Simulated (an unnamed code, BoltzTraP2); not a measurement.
# Band extrema and thermoelectric coefficients of NaGdS2, part 2 of 3

Aim: where do the bands of NaGdS2 have their extrema, how heavy are electrons and holes, and what Seebeck coefficient follows?

unnamed code; DFT PBEsol+U, scalar-relativistic, plane waves, PAW.

So far, gap on the ground-state mesh (eV): step 2 (a first look on a coarse mesh) 1.84.

**3. The cell as tabulated**

The cell keeps its given size, so that the results do not carry the functional's error in volume. The ions relax in it.

Input file input.yaml:

```yaml
crystal:
  lattice:
    - [2.0069, 1.158684, 6.626]
    - [-2.0069, 1.158684, 6.626]
    - [0.0, -2.317369, 6.626]
  atoms:
    - { symbol: Na, position: [1.0, 0.0, 0.0] }
    - { symbol: Gd, position: [0.5, 0.5, 0.5], spin: 7.68 }
    - { symbol: S, position: [0.24332, 0.24332, 0.24332] }
    - { symbol: S, position: [0.75668, 0.75668, 0.75668] }
kpoints:
  mp_grid: { grid: [9, 9, 9] }
hamiltonian:
  xc: pbesol
  hubbard: { sites: [{ species: Gd, l: f, u_eff: 6.0 }] }
scf:
  occupations: { method: gaussian, width: 0.02 }
output:
  forces: true
  stress: true
  eigenvalues: true
  populations: true
  write_density: true
  write_potential: true
  elf: true
  volumetric_format: npy
magnetization:
  spin_polarized: true
relax:
  adjacent_minimum: "off"
  f_tol: 0.001
  max_steps: 60
```

Command:

```console
> dft run input.yaml --threads 2 --pin off --max-ram 5120MiB --backend cpu --events-out ev --progress --plain --runs-dir out
```

Numbers of over 12 decimals in the logs are rounded to 6 here.

What it wrote:

```text
Warning: output.stress: scf.convergence.dr2_threshold = 1e-9 eV (the default of a walk held to its f_tol) is looser than the 4e-10 eV advised for a printed stress (1e-10 eV for each atom of the cell: 4). What an SCF threshold leaves in a stress goes as its square root, and in the free energy as the threshold itself, and one threshold admits the most on a small cell: [figures from the program's tests cut] Every solve  [...]
[...]
Crystal: 4 atoms, lattice volume = 92.447 Å³
Basis set: ecut = 420 eV, 1799 PW (Γ), FFT grids on a1−a2, a2, −a2+a3, exchange–correlation on 54×96×54 points (8 copies of the dense FFT grid, shifted against one another)
Bands: 29, of which v1, the nominal top of the filled ones, is band 20 counted from 1 (19 counted from 0)
Symmetry: 12 space group operations
[...]
k-points: 85 of 729
[...]
Starting moments: Σ|m| = 7.68 μB on 1 of 4 sites
[...]
SCF iter   1: F=—  HF=-12480.492348 eV  |F-HF|=—  |Δ(HF+E_count)|=         —  Δρ=2.62e-2 (↑2.62e-2 ↓2.54e-2)  dr2=1.72e0  dr2_m=3.11e-1  M=7.000 μB ∫|m|=7.094 μB  β_m=0.30  ethr=3.10e-3  ⟨swp⟩=6.0  Hψ=22882  notcnv=0
[...]
SCF iter   9: F=-12480.877024 eV  HF=-12480.877024 eV  |F-HF|=4.62e-8  |Δ(HF+E_count)|=   1.92e-7  Δρ=4.46e-6 (↑4.27e-6 ↓4.46e-6)  dr2=5.94e-8  dr2_m=8.81e-10  M=7.000 μB ∫|m|=7.186 μB  ethr=2.56e-10  ⟨swp⟩=13.5  Hψ=34955  notcnv=0
SCF 1 converged in 9 iterations: F = -12480.877024 eV  dr2 = 5.94e-8
[...]
relax step   1: F+E_penalty+E_count = -12480.87702443 eV  Δ(F+E_penalty+E_count) = +0.000e0 eV  max|allowed force component| = 1.207e-1 eV/Å  Δτ_max = 0.0000 Å  (9 SCF iters, dr2 threshold 1.00e-7 eV, accepted)
[...]
Starting moments: Σ|m| = 7.68 μB on 1 of 4 sites; this step starts from the density that it was given
[...]
iter 1 solved again at ethr=3.46e-6 eV; its pass at ethr=3.10e-3 eV (dr2=1.35e-3 eV) is discarded
[...]
SCF iter   5: F=-12480.876037 eV  HF=-12480.876037 eV  |F-HF|=7.59e-8  |Δ(HF+E_count)|=   2.50e-7  Δρ=8.80e-6 (↑8.80e-6 ↓8.61e-6)  dr2=1.92e-7  dr2_m=4.17e-9  M=7.000 μB ∫|m|=7.179 μB  ethr=2.34e-9  ⟨swp⟩=14.3  Hψ=36656  notcnv=0
SCF 2 converged in 5 iterations: F = -12480.876037 eV  dr2 = 1.92e-7
relax step   2: F+E_penalty+E_count = -12480.87603675 eV  Δ(F+E_penalty+E_count) = +9.877e-4 eV  max|allowed force component| = 1.506e-1 eV/Å  Δτ_max = 0.0338 Å  (5 SCF iters, dr2 threshold 9.11e-7 eV, rejected (line search))
SCF iter   1: F=—  HF=-12480.878921 eV  |F-HF|=—  |Δ(HF+E_count)|=         —  Δρ=2.38e-4 (↑2.38e-4 ↓2.22e-4)  dr2=4.23e-4  dr2_m=2.94e-6  M=7.000 μB ∫|m|=7.181 μB  β_m=0.30  ethr=1.08e-5  ⟨swp⟩=3.3  Hψ=12409  notcnv=0  defer=356
[...]
SCF iter   5: F=-12480.878846 eV  HF=-12480.878846 eV  |F-HF|=1.91e-8  |Δ(HF+E_count)|=   4.47e-8  Δρ=4.93e-6 (↑4.93e-6 ↓4.85e-6)  dr2=5.98e-8  dr2_m=1.37e-9  M=7.000 μB ∫|m|=7.183 μB  ethr=2.56e-10  ⟨swp⟩=13.5  Hψ=33581  notcnv=0
SCF 3 converged in 5 iterations: F = -12480.878846 eV  dr2 = 5.98e-8
relax step   3: F+E_penalty+E_count = -12480.87884623 eV  Δ(F+E_penalty+E_count) = -1.822e-3 eV  max|allowed force component| = 1.220e-3 eV/Å  Δτ_max = 0.0152 Å  (5 SCF iters, dr2 threshold 1.00e-7 eV, accepted)
[...]
relax step   4: F+E_penalty+E_count = -12480.87884623 eV  Δ(F+E_penalty+E_count) = -6.350e-9 eV  max|allowed force component| = 1.244e-3 eV/Å  Δτ_max = 0.0000 Å  (4 SCF iters, accepted)
SCF iter   1: F=—  HF=-12480.878846 eV  |F-HF|=—  |Δ(HF+E_count)|=         —  Δρ=2.05e-6 (↑2.05e-6 ↓1.90e-6)  dr2=3.09e-8  dr2_m=2.22e-10  M=7.000 μB ∫|m|=7.183 μB  β_m=0.30  ethr=7.53e-10  ⟨swp⟩=2.0  Hψ=9819  notcnv=0
[...]
SCF iter   4: F=-12480.878846 eV  HF=-12480.878846 eV  |F-HF|=1.82e-12  |Δ(HF+E_count)|=  4.73e-11  Δρ=1.28e-7 (↑1.28e-7 ↓1.11e-7)  dr2=4.51e-11  dr2_m=1.23e-12  M=7.000 μB ∫|m|=7.183 μB  ethr=1.10e-12  ⟨swp⟩=6.9  Hψ=25624  notcnv=0
SCF 5 converged in 4 iterations: F = -12480.878846 eV  dr2 = 4.51e-11
relax step   5: F+E_penalty+E_count = -12480.87884643 eV  Δ(F+E_penalty+E_count) = -1.918e-7 eV  max|allowed force component| = 1.618e-6 eV/Å  Δτ_max = 0.0002 Å  (4 SCF iters, accepted)
SCF converged after 4 iterations
Magnetization: 7.0000 μB (23.0000 up, 16.0000 down)
Absolute magnetization: 7.1826 μB (∫|ρ↑−ρ↓|, with the PAW one-centre terms)
[...]
Per-site moments (μB) at R_I (Å): [(-0.00256192, 1.211510), (6.977383, 1.140633), (-0.036689, 1.140633), (-0.036689, 1.140633)]
Free energy (F): -12480.878846 eV
[...]
Internal energy: -12480.878846 eV  (E = F + TS)
E sigma→0 (E₀):  -12480.878846 eV
Fermi energy:    7.424450 eV
[...]
--- Stress (GPa, compression-positive) ---
       -1.091662       0.000000       0.000000
        0.000000      -1.091662      -0.000000
        0.000000      -0.000000      -0.702469
  P = ⅓ Tr σ = -0.9619 GPa (-9.619 kbar)
--- Band table (eV; the first three rows and the last of 170) ---
  k-point 0 ↑: bands = [... 16 lower, -0.2660, 3.0465, 4.5926, 4.5926, 6.3732, 6.4726, 6.4726, 9.5250, ... 5 higher]
  k-point 1 ↑: bands = [... 16 lower, -0.2730, 3.1988, 4.4590, 4.6434, 5.8994, 6.2998, 6.3971, 9.4632, ... 5 higher]
  k-point 2 ↑: bands = [... 16 lower, -0.2892, 3.5613, 4.2967, 4.7393, 4.8677, 5.9949, 6.2152, 9.2337, ... 5 higher]
  k-point 84 ↓: bands = [... 16 lower, 9.9258, 10.4204, 10.4776, 10.8399, 10.8739, 10.8760, 10.9909, 10.9985, ... 5 higher]
Occupation matrices written to <dir>
--- Relaxed structure (5 steps of the walk, 4 accepted, 0 SCFs on fresh bases) ---
  F+E_penalty+E_count = -12480.87884643 eV   max|allowed force component| = 1.618e-6 eV/Å
  atoms:
    - { symbol: Na, position: [1.0, 0.0, 5.551115123125783e-17] }
    - { symbol: Gd, position: [0.5, 0.5, 0.500000] }
    - { symbol: S, position: [0.242561, 0.242561, 0.242561] }
    - { symbol: S, position: [0.757439, 0.757439, 0.757439] }
--- Löwdin populations: 4 sites ---
  site symbol       q [e]    m [muB]
     0     Na      8.3271    -0.0030
     1     Gd     17.4296     7.0868
     2      S      6.5750    -0.0442
     3      S      6.5750    -0.0442
  spilling = 0.002390 (of n_electrons = 39.000000)
```

Elapsed: 22 s, on 2 threads of AMD EPYC 9R45, shared host; peak memory 0.86 GiB; 43 s of CPU time.

Relaxation path:

```csv
step,energy less that of the first step (eV),largest force component (eV/Å)
1,0.0000,0.1207
2,0.0010,0.1506
3,-0.0018,0.0012
4,-0.0018,0.0012
5,-0.0018,0.0000
```

Relaxation step 2 was tried and not accepted.

The run keeps the 12 symmetry operations that it works with, so distortions that break them were not tested.

The atoms that moved most (Å):

```csv
atom,dx,dy,dz,length
S3,0.000,0.000,-0.015,0.015
S4,0.000,0.000,0.015,0.015
```

Final coordinates:

```cif
data_structure
_symmetry_space_group_name_H-M 'P 1'
_symmetry_Int_Tables_number 1
_cell_length_a 7.0195
_cell_length_b 7.0195
_cell_length_c 7.0195
_cell_angle_alpha 33.225
_cell_angle_beta 33.225
_cell_angle_gamma 33.225
_cell_volume 92.45
loop_
_atom_site_label
_atom_site_type_symbol
_atom_site_fract_x
_atom_site_fract_y
_atom_site_fract_z
_atom_site_occupancy
Na1 Na 0.00000 0.00000 0.00000 1
Gd2 Gd 0.50000 0.50000 0.50000 1
S3 S 0.24256 0.24256 0.24256 1
S4 S 0.75744 0.75744 0.75744 1
```

This step gave:

| Quantity | Value |
| --- | --- |
| free energy | -12480.8788 eV |
| absolute magnetization | 7.183 μB |
| site moments | -0.002562, 6.977, -0.03669, -0.03669 μB |
| pressure | -0.9619 GPa |
| energy per atom | -3120.2197 eV |
| gap by spin | 1.904, 2.548 eV |
| CBM k | 0.1111, -0.4444, -0.4444 |
| gap on the ground-state mesh | 1.904 eV |
| direct gap on the ground-state mesh | 2.686 eV |

Spin density in the ac plane of the conventional cell at fractional y = 0.333, with atoms of Na and Gd and S within 0.2 Å of it.

Ten even steps from '0' (-0.01 × 1e0 e/Å³) to '9' (8.21 × 1e0 e/Å³), each cell a mean:
```
00000000000000
00000000000000
00000000000000
00000001697200
00000001464100
00000000000000
00000000000000
00000000000000
00000000000000
00000000000000
00000000000000
00000000000000
00000000000000
00000000000000
00000000000000
00000000000000
00000000000000
00000000000000
00000000000000
00000000000000
00000000000000
00000000000000
00000000000000
00000000000000
```
Columns run along a (4.0 Å), rows up along c (19.9 Å), edges of the conventional cell, whose origin can differ from the input's. Atoms in or near the plane, at fractional coordinates: Na at (0.67, 0.33), Gd at (0.67, 0.83), S at (0.67, 0.58), S at (0.67, 0.09).

Electrostatic potential energy in the ac plane of the conventional cell at fractional y = 0.333, with atoms of Na and Gd and S within 0.2 Å of it. With pseudopotentials it is smooth inside the atoms' cores, unlike the true potential.

Ten even steps from '0' (-32 eV) to '9' (11 eV), each cell a mean:
```
99999999999999
99999999999999
99999987666789
89998740000036
89999751000147
99999998777889
99999999999999
99999999999999
99999999999999
99999984222379
99999973111268
87778899888998
88788899999999
99899999999999
99999999989999
99999985211489
99999986323589
99999999999999
99889999999999
87778899999999
88788898777899
99999972011168
99999986333589
99999999999999
```
Columns run along a (4.0 Å; values clipped at the 3rd and 97th percentile), rows up along c (19.9 Å), edges of the conventional cell, whose origin can differ from the input's. Atoms in or near the plane, at fractional coordinates: Na at (0.67, 0.33), Gd at (0.67, 0.83), S at (0.67, 0.58), S at (0.67, 0.09).

ELF in the ac plane of the conventional cell at fractional y = 0.333, with atoms of Na and Gd and S within 0.2 Å of it. It is the smooth field of the valence electrons, not physical close to the nuclei.

Ten even steps from '_' (0.01) to '@' (0.84), each cell a mean:
```
............______________..
##%%%%%%##++--..________::++
**%%%%%%**==::::------::::--
..::--::..::++%%%%##%%@@**::
::--==--::..==%%%%##%%%%++::
##%%@@%%##++::....::::..::==
**######**++::..________::==
____________________________
..________::==**##%%%%##++--
++::__..++%%@@@@%%**##@@@@@@
==..__..==##@@@@**==++%%@@%%
............==**##%%%%**==::
..::::::................__..
##########++--..______..::++
**##%%%%**==::__________..--
__..::....__..==++==++++::__
..::----::____--++==++==..__
##%%%%%%##++::__________::==
**********==--..______..::==
....::::....__..::::::....__
..........::++##%%%%%%%%**--
++::__..==%%@@@@++--==%%@@@@
++..__..==##@@@@@@%%%%@@@@%%
__________..--++******++--..
```
Columns run along a (4.0 Å), rows up along c (19.9 Å), edges of the conventional cell, whose origin can differ from the input's. Atoms in or near the plane, at fractional coordinates: Na at (0.67, 0.33), Gd at (0.67, 0.83), S at (0.67, 0.58), S at (0.67, 0.09).

**4. Bands over the whole zone**

A mesh of 18×18×18 points at fixed density shows where the extrema lie and feeds the interpolation.

Input file input.yaml:

```yaml
crystal:
  lattice:
    - [2.0069000676, 1.1586841276, 6.6260000291]
    - [-2.0069000676, 1.1586841276, 6.6260000291]
    - [0.0, -2.3173687552, 6.6259999417]
  atoms:
    - { symbol: Na, position: [1.0, 0.0, 0.0] }
    - { symbol: Gd, position: [0.5, 0.5, 0.5], spin: 7.68 }
    - { symbol: S, position: [0.242561256, 0.242561256, 0.242561256] }
    - { symbol: S, position: [0.757438744, 0.757438744, 0.757438744] }
kpoints:
  mp_grid: { grid: [9, 9, 9] }
  band_path:
    path:
      - [[0.0, 0.0, 0.0], [0.5, 0.5, 0.5], [0.81294714, 0.18705286, 0.5]]
      - [[0.5, -0.18705286, 0.18705286], [0.5, 0.0, 0.0], [0.0, 0.0, 0.0], [0.34352643, -0.34352643, 0.0]]
      - [[0.65647357, 0.0, 0.34352643], [0.5, 0.0, 0.5], [0.0, 0.0, 0.0]]
    npoints: 8
hamiltonian:
  xc: pbesol
  hubbard: { sites: [{ species: Gd, l: f, u_eff: 6.0 }] }
scf:
  occupations: { method: gaussian, width: 0.01 }
  n_extra_bands: 10
output:
  eigenvalues: true
  populations: true
  boltztrap: { nscf_kmesh: [18, 18, 18] }
magnetization:
  spin_polarized: true
checkpoint:
  read: start.run
  write: ck
  compress: false
  write_wavefunctions: false
  write_every: 100000
```

What it wrote:

```text
Warning: checkpoint.read: basis.xc_grid differs: saved 2, current 1 (points along each axis for each point of the dense box; where the key is left out runs that use forces, runs that use the stress, dielectric runs by a finite field, finite-displacement phonons, runs of phonons.displacement_patterns under a GGA or a meta-GGA, phonons by method: dfpt, dielectric runs by the response, runs on support functions, runs on [...]
Warning: checkpoint.read: basis.fft_grid_basis: the saved state records [[1, -1, 0], [0, 1, 0], [0, -1, 1]]; without it this run's FFT boxes would lie on [[1, 0, -1], [0, 1, -1], [0, 0, 1]]; this run lays them on the saved basis, on which the saved density and orbitals are stored
[...]
Crystal: 4 atoms, lattice volume = 92.447 Å³
Basis set: ecut = 420 eV, 1799 PW (Γ), FFT grids on a1−a2, a2, −a2+a3
Bands: 30, of which v1, the nominal top of the filled ones, is band 20 counted from 1 (19 counted from 0)
Symmetry: 12 space group operations
[...]
k-points: 85 of 729
[...]
SCF iter   2: F=-12480.878902 eV  HF=-12480.878902 eV  |F-HF|=6.18e-11  |Δ(HF+E_count)|=   1.41e-9  Δρ=2.48e-7 (↑2.43e-7 ↓2.48e-7)  dr2=1.29e-10  dr2_m=6.99e-13  M=7.000 μB ∫|m|=7.183 μB  ethr=1.00e-12  ⟨swp⟩=5.4  Hψ=16127  notcnv=0
SCF 1 converged in 2 iterations: F = -12480.878902 eV  dr2 = 1.29e-10
[...]
NSCF: frozen V_eff on 59 k-points
[...]
SCF converged after 2 iterations
Magnetization: 7.0000 μB (23.0000 up, 16.0000 down)
Absolute magnetization: 7.1826 μB (∫|ρ↑−ρ↓|, with the PAW one-centre terms)
[...]
Per-site moments (μB) at R_I (Å): [(-0.00256196, 1.211510), (6.977383, 1.140633), (-0.036689, 1.140633), (-0.036689, 1.140633)]
Free energy (F): -12480.878902 eV
[...]
Internal energy: -12480.878902 eV  (E = F + TS)
E sigma→0 (E₀):  -12480.878902 eV
Fermi energy:    7.424543 eV
[...]
--- Band table (eV; the first three rows and the last of 170) ---
  k-point 0 ↑: bands = [... 16 lower, -0.2660, 3.0465, 4.5926, 4.5926, 6.3732, 6.4726, 6.4726, 9.5250, ... 6 higher]
  k-point 1 ↑: bands = [... 16 lower, -0.2730, 3.1988, 4.4590, 4.6434, 5.8994, 6.2998, 6.3971, 9.4632, ... 6 higher]
  k-point 2 ↑: bands = [... 16 lower, -0.2892, 3.5613, 4.2967, 4.7393, 4.8677, 5.9949, 6.2152, 9.2337, ... 6 higher]
  k-point 84 ↓: bands = [... 16 lower, 9.9259, 10.4204, 10.4776, 10.8399, 10.8739, 10.8760, 10.9909, 10.9985, ... 6 higher]
Occupation matrices written to <dir>
--- Löwdin populations: 4 sites ---
  site symbol       q [e]    m [muB]
     0     Na      8.3271    -0.0030
     1     Gd     17.4296     7.0868
     2      S      6.5750    -0.0442
     3      S      6.5750    -0.0442
  spilling = 0.002390 (of n_electrons = 39.000000)
```

Run time: 22 s. Hardware: 2 threads; peak memory 2 GiB.

Numbers from this step:

```
free energy : -12480.8789 eV
```

The electronic bands at the labelled points (eV, zero at the Fermi level of the run; # counts the bands kept):

```csv
point,up #4,up #5,up #6,up #7,down #4,down #5,down #6,down #7
Γ,-1.05,-0.95,-0.95,2.10,-1.29,-1.16,-1.16,2.77
halfway,-1.68,-1.01,-1.01,2.12,-1.87,-1.21,-1.21,2.80
T,-2.43,-1.06,-1.06,2.14,-2.63,-1.26,-1.26,2.83
halfway,-2.23,-2.00,-1.39,2.04,-2.17,-2.00,-1.48,2.31
H2,-2.66,-2.27,-1.90,2.40,-2.60,-2.21,-1.85,2.68
jump to H0,-2.66,-2.27,-1.90,2.40,-2.60,-2.21,-1.85,2.68
halfway,-2.33,-2.33,-2.20,2.17,-2.31,-2.25,-2.17,2.54
L,-2.71,-2.02,-1.62,1.41,-2.60,-2.02,-1.67,1.91
halfway,-2.67,-1.49,-1.31,1.74,-2.56,-1.56,-1.42,2.23
Γ,-1.05,-0.95,-0.95,2.10,-1.29,-1.16,-1.16,2.77
halfway,-2.49,-1.96,-1.45,2.41,-2.43,-1.94,-1.52,2.67
S0,-2.60,-2.33,-1.94,2.44,-2.54,-2.27,-1.89,2.71
jump to S2,-2.60,-2.33,-1.94,2.44,-2.54,-2.27,-1.89,2.71
halfway,-2.42,-2.32,-1.70,1.50,-2.39,-2.24,-1.72,1.85
F,-2.37,-1.75,-1.75,0.92,-2.27,-1.84,-1.80,1.36
halfway,-2.65,-1.51,-1.29,1.68,-2.54,-1.57,-1.38,2.13
Γ,-1.05,-0.95,-0.95,2.10,-1.29,-1.16,-1.16,2.77
```

No band crosses the Fermi level on this path.

**5. Curvature at the band edges**

Central differences along 13 directions give the curvature at each extremum. Two step lengths are used, which the caption names.

input.yaml, the sections that differ from step 4:

```yaml
kpoints:
  mp_grid: { grid: [9, 9, 9] }
output:
  eigenvalues: true
  populations: true
  eigenstates:
    kpoints:
      - [0.0, -0.5, -0.5]
      - [0.002555265, -0.502555265, -0.5]
      - [0.001475282, -0.498524718, -0.502950566]
      - [0.008436485, -0.491563515, -0.491563515]
      - [0.002850027, -0.500763663, -0.502086365]
      - [0.000763663, -0.502850027, -0.497913635]
      - [0.007772341, -0.495841349, -0.494034504]
      - [-0.004158651, -0.507772341, -0.505965496]
      [... 98 more points cut here ...]
# crystal, hamiltonian, scf, magnetization, checkpoint: as in step 4
```

What it wrote:

```text
[...]
Crystal: 4 atoms, lattice volume = 92.447 Å³
Basis set: ecut = 420 eV, 1799 PW (Γ), FFT grids on a1−a2, a2, −a2+a3
Bands: 30, of which v1, the nominal top of the filled ones, is band 20 counted from 1 (19 counted from 0)
Symmetry: 12 space group operations
[...]
k-points: 85 of 729
[...]
SCF iter   2: F=-12480.878902 eV  HF=-12480.878902 eV  |F-HF|=6.18e-11  |Δ(HF+E_count)|=   1.41e-9  Δρ=2.48e-7 (↑2.43e-7 ↓2.48e-7)  dr2=1.29e-10  dr2_m=6.99e-13  M=7.000 μB ∫|m|=7.183 μB  ethr=1.00e-12  ⟨swp⟩=5.4  Hψ=16127  notcnv=0
SCF 1 converged in 2 iterations: F = -12480.878902 eV  dr2 = 1.29e-10
[...]
SCF converged after 2 iterations
Magnetization: 7.0000 μB (23.0000 up, 16.0000 down)
Absolute magnetization: 7.1826 μB (∫|ρ↑−ρ↓|, with the PAW one-centre terms)
[...]
Per-site moments (μB) at R_I (Å): [(-0.00256196, 1.211510), (6.977383, 1.140633), (-0.036689, 1.140633), (-0.036689, 1.140633)]
Free energy (F): -12480.878902 eV
[...]
Internal energy: -12480.878902 eV  (E = F + TS)
E sigma→0 (E₀):  -12480.878902 eV
Fermi energy:    7.424543 eV
[...]
--- Band table (eV; the first three rows and the last of 170) ---
  k-point 0 ↑: bands = [... 16 lower, -0.2660, 3.0465, 4.5926, 4.5926, 6.3732, 6.4726, 6.4726, 9.5250, ... 6 higher]
  k-point 1 ↑: bands = [... 16 lower, -0.2730, 3.1988, 4.4590, 4.6434, 5.8994, 6.2998, 6.3971, 9.4632, ... 6 higher]
  k-point 2 ↑: bands = [... 16 lower, -0.2892, 3.5613, 4.2967, 4.7393, 4.8677, 5.9949, 6.2152, 9.2337, ... 6 higher]
  k-point 84 ↓: bands = [... 16 lower, 9.9259, 10.4204, 10.4776, 10.8399, 10.8739, 10.8760, 10.9909, 10.9985, ... 6 higher]
Occupation matrices written to <dir>
--- Löwdin populations: 4 sites ---
  site symbol       q [e]    m [muB]
     0     Na      8.3271    -0.0030
     1     Gd     17.4296     7.0868
     2      S      6.5750    -0.0442
     3      S      6.5750    -0.0442
  spilling = 0.002390 (of n_electrons = 39.000000)
```

Elapsed: 7.2 s, on 2 threads; peak memory 0.76 GiB; 14 s of CPU time.

This step gave:

```
gap                             : 1.873 eV
least direct gap at the extrema : 2.672 eV
```

Principal masses from central differences at 0.008 and 0.03 1/Å; none where several bands meet, where no mass tensor could be fitted or where the gap at the point is too small for a parabola. Band extrema:

```csv
band,point,k1,k2,k3,valleys in the zone,degeneracy,E - E_VBM (eV),direct gap there (eV),m1 (m_e),m2 (m_e),m3 (m_e),DOS mass of one valley (m_e),conductivity mass (m_e),non-parabolicity (1/eV)
conduction,F,0,-0.5,-0.5,3,1,1.873,2.672,0.294,0.465,1.84,0.632,0.492,-
valence,Γ,0,0,0,1,2,0,3.053,-,-,-,-,-,-
```

Cartesian directions of the cell. Directional masses, by row:

```csv
band,point,branch from the edge,offset from the edge (eV),m along 100 (m_e),m along 010 (m_e),m along 001 (m_e),m along 110 (m_e),m along 101 (m_e),m along 011 (m_e),m along 111 (m_e)
conduction,F,1,0,0.578,0.353,0.657,0.779,1.05,0.549,1.49
valence,Γ,1,0,0.795,0.794,3.13,0.794,1.27,1.43,0.994
valence,Γ,2,0,0.22,0.22,3.13,0.22,0.41,0.396,0.324
valence,Γ,3,0.0993,-,-,0.268,-,0.61,0.605,1.08
```

Band alignment, in eV, zero at the valence-band maximum:

```csv
,energy (eV)
conduction F,1.87
valence Γ,0.00
valence Γ,0.00
valence Γ,-0.10
```

The refined gap is 1.873 eV, 31 meV under the value on the ground-state mesh, which misses an extremum. Spin–orbit coupling is left out, and with these heavy atoms it can move the edges and change the masses.

[end of part 2 of 3]

[Launcher and loader lines and one remark on files are left out of these logs.]

[Logs are printed without paths, hosts, clocks, repeated set-up lines and the standing remarks that a program may print on its own settings, such as how far it seeks lower states.]

[Hosts, paths, dates, database ids (printed as entryN), source tags and the programs' standing remarks are cut or masked in the printed files.]
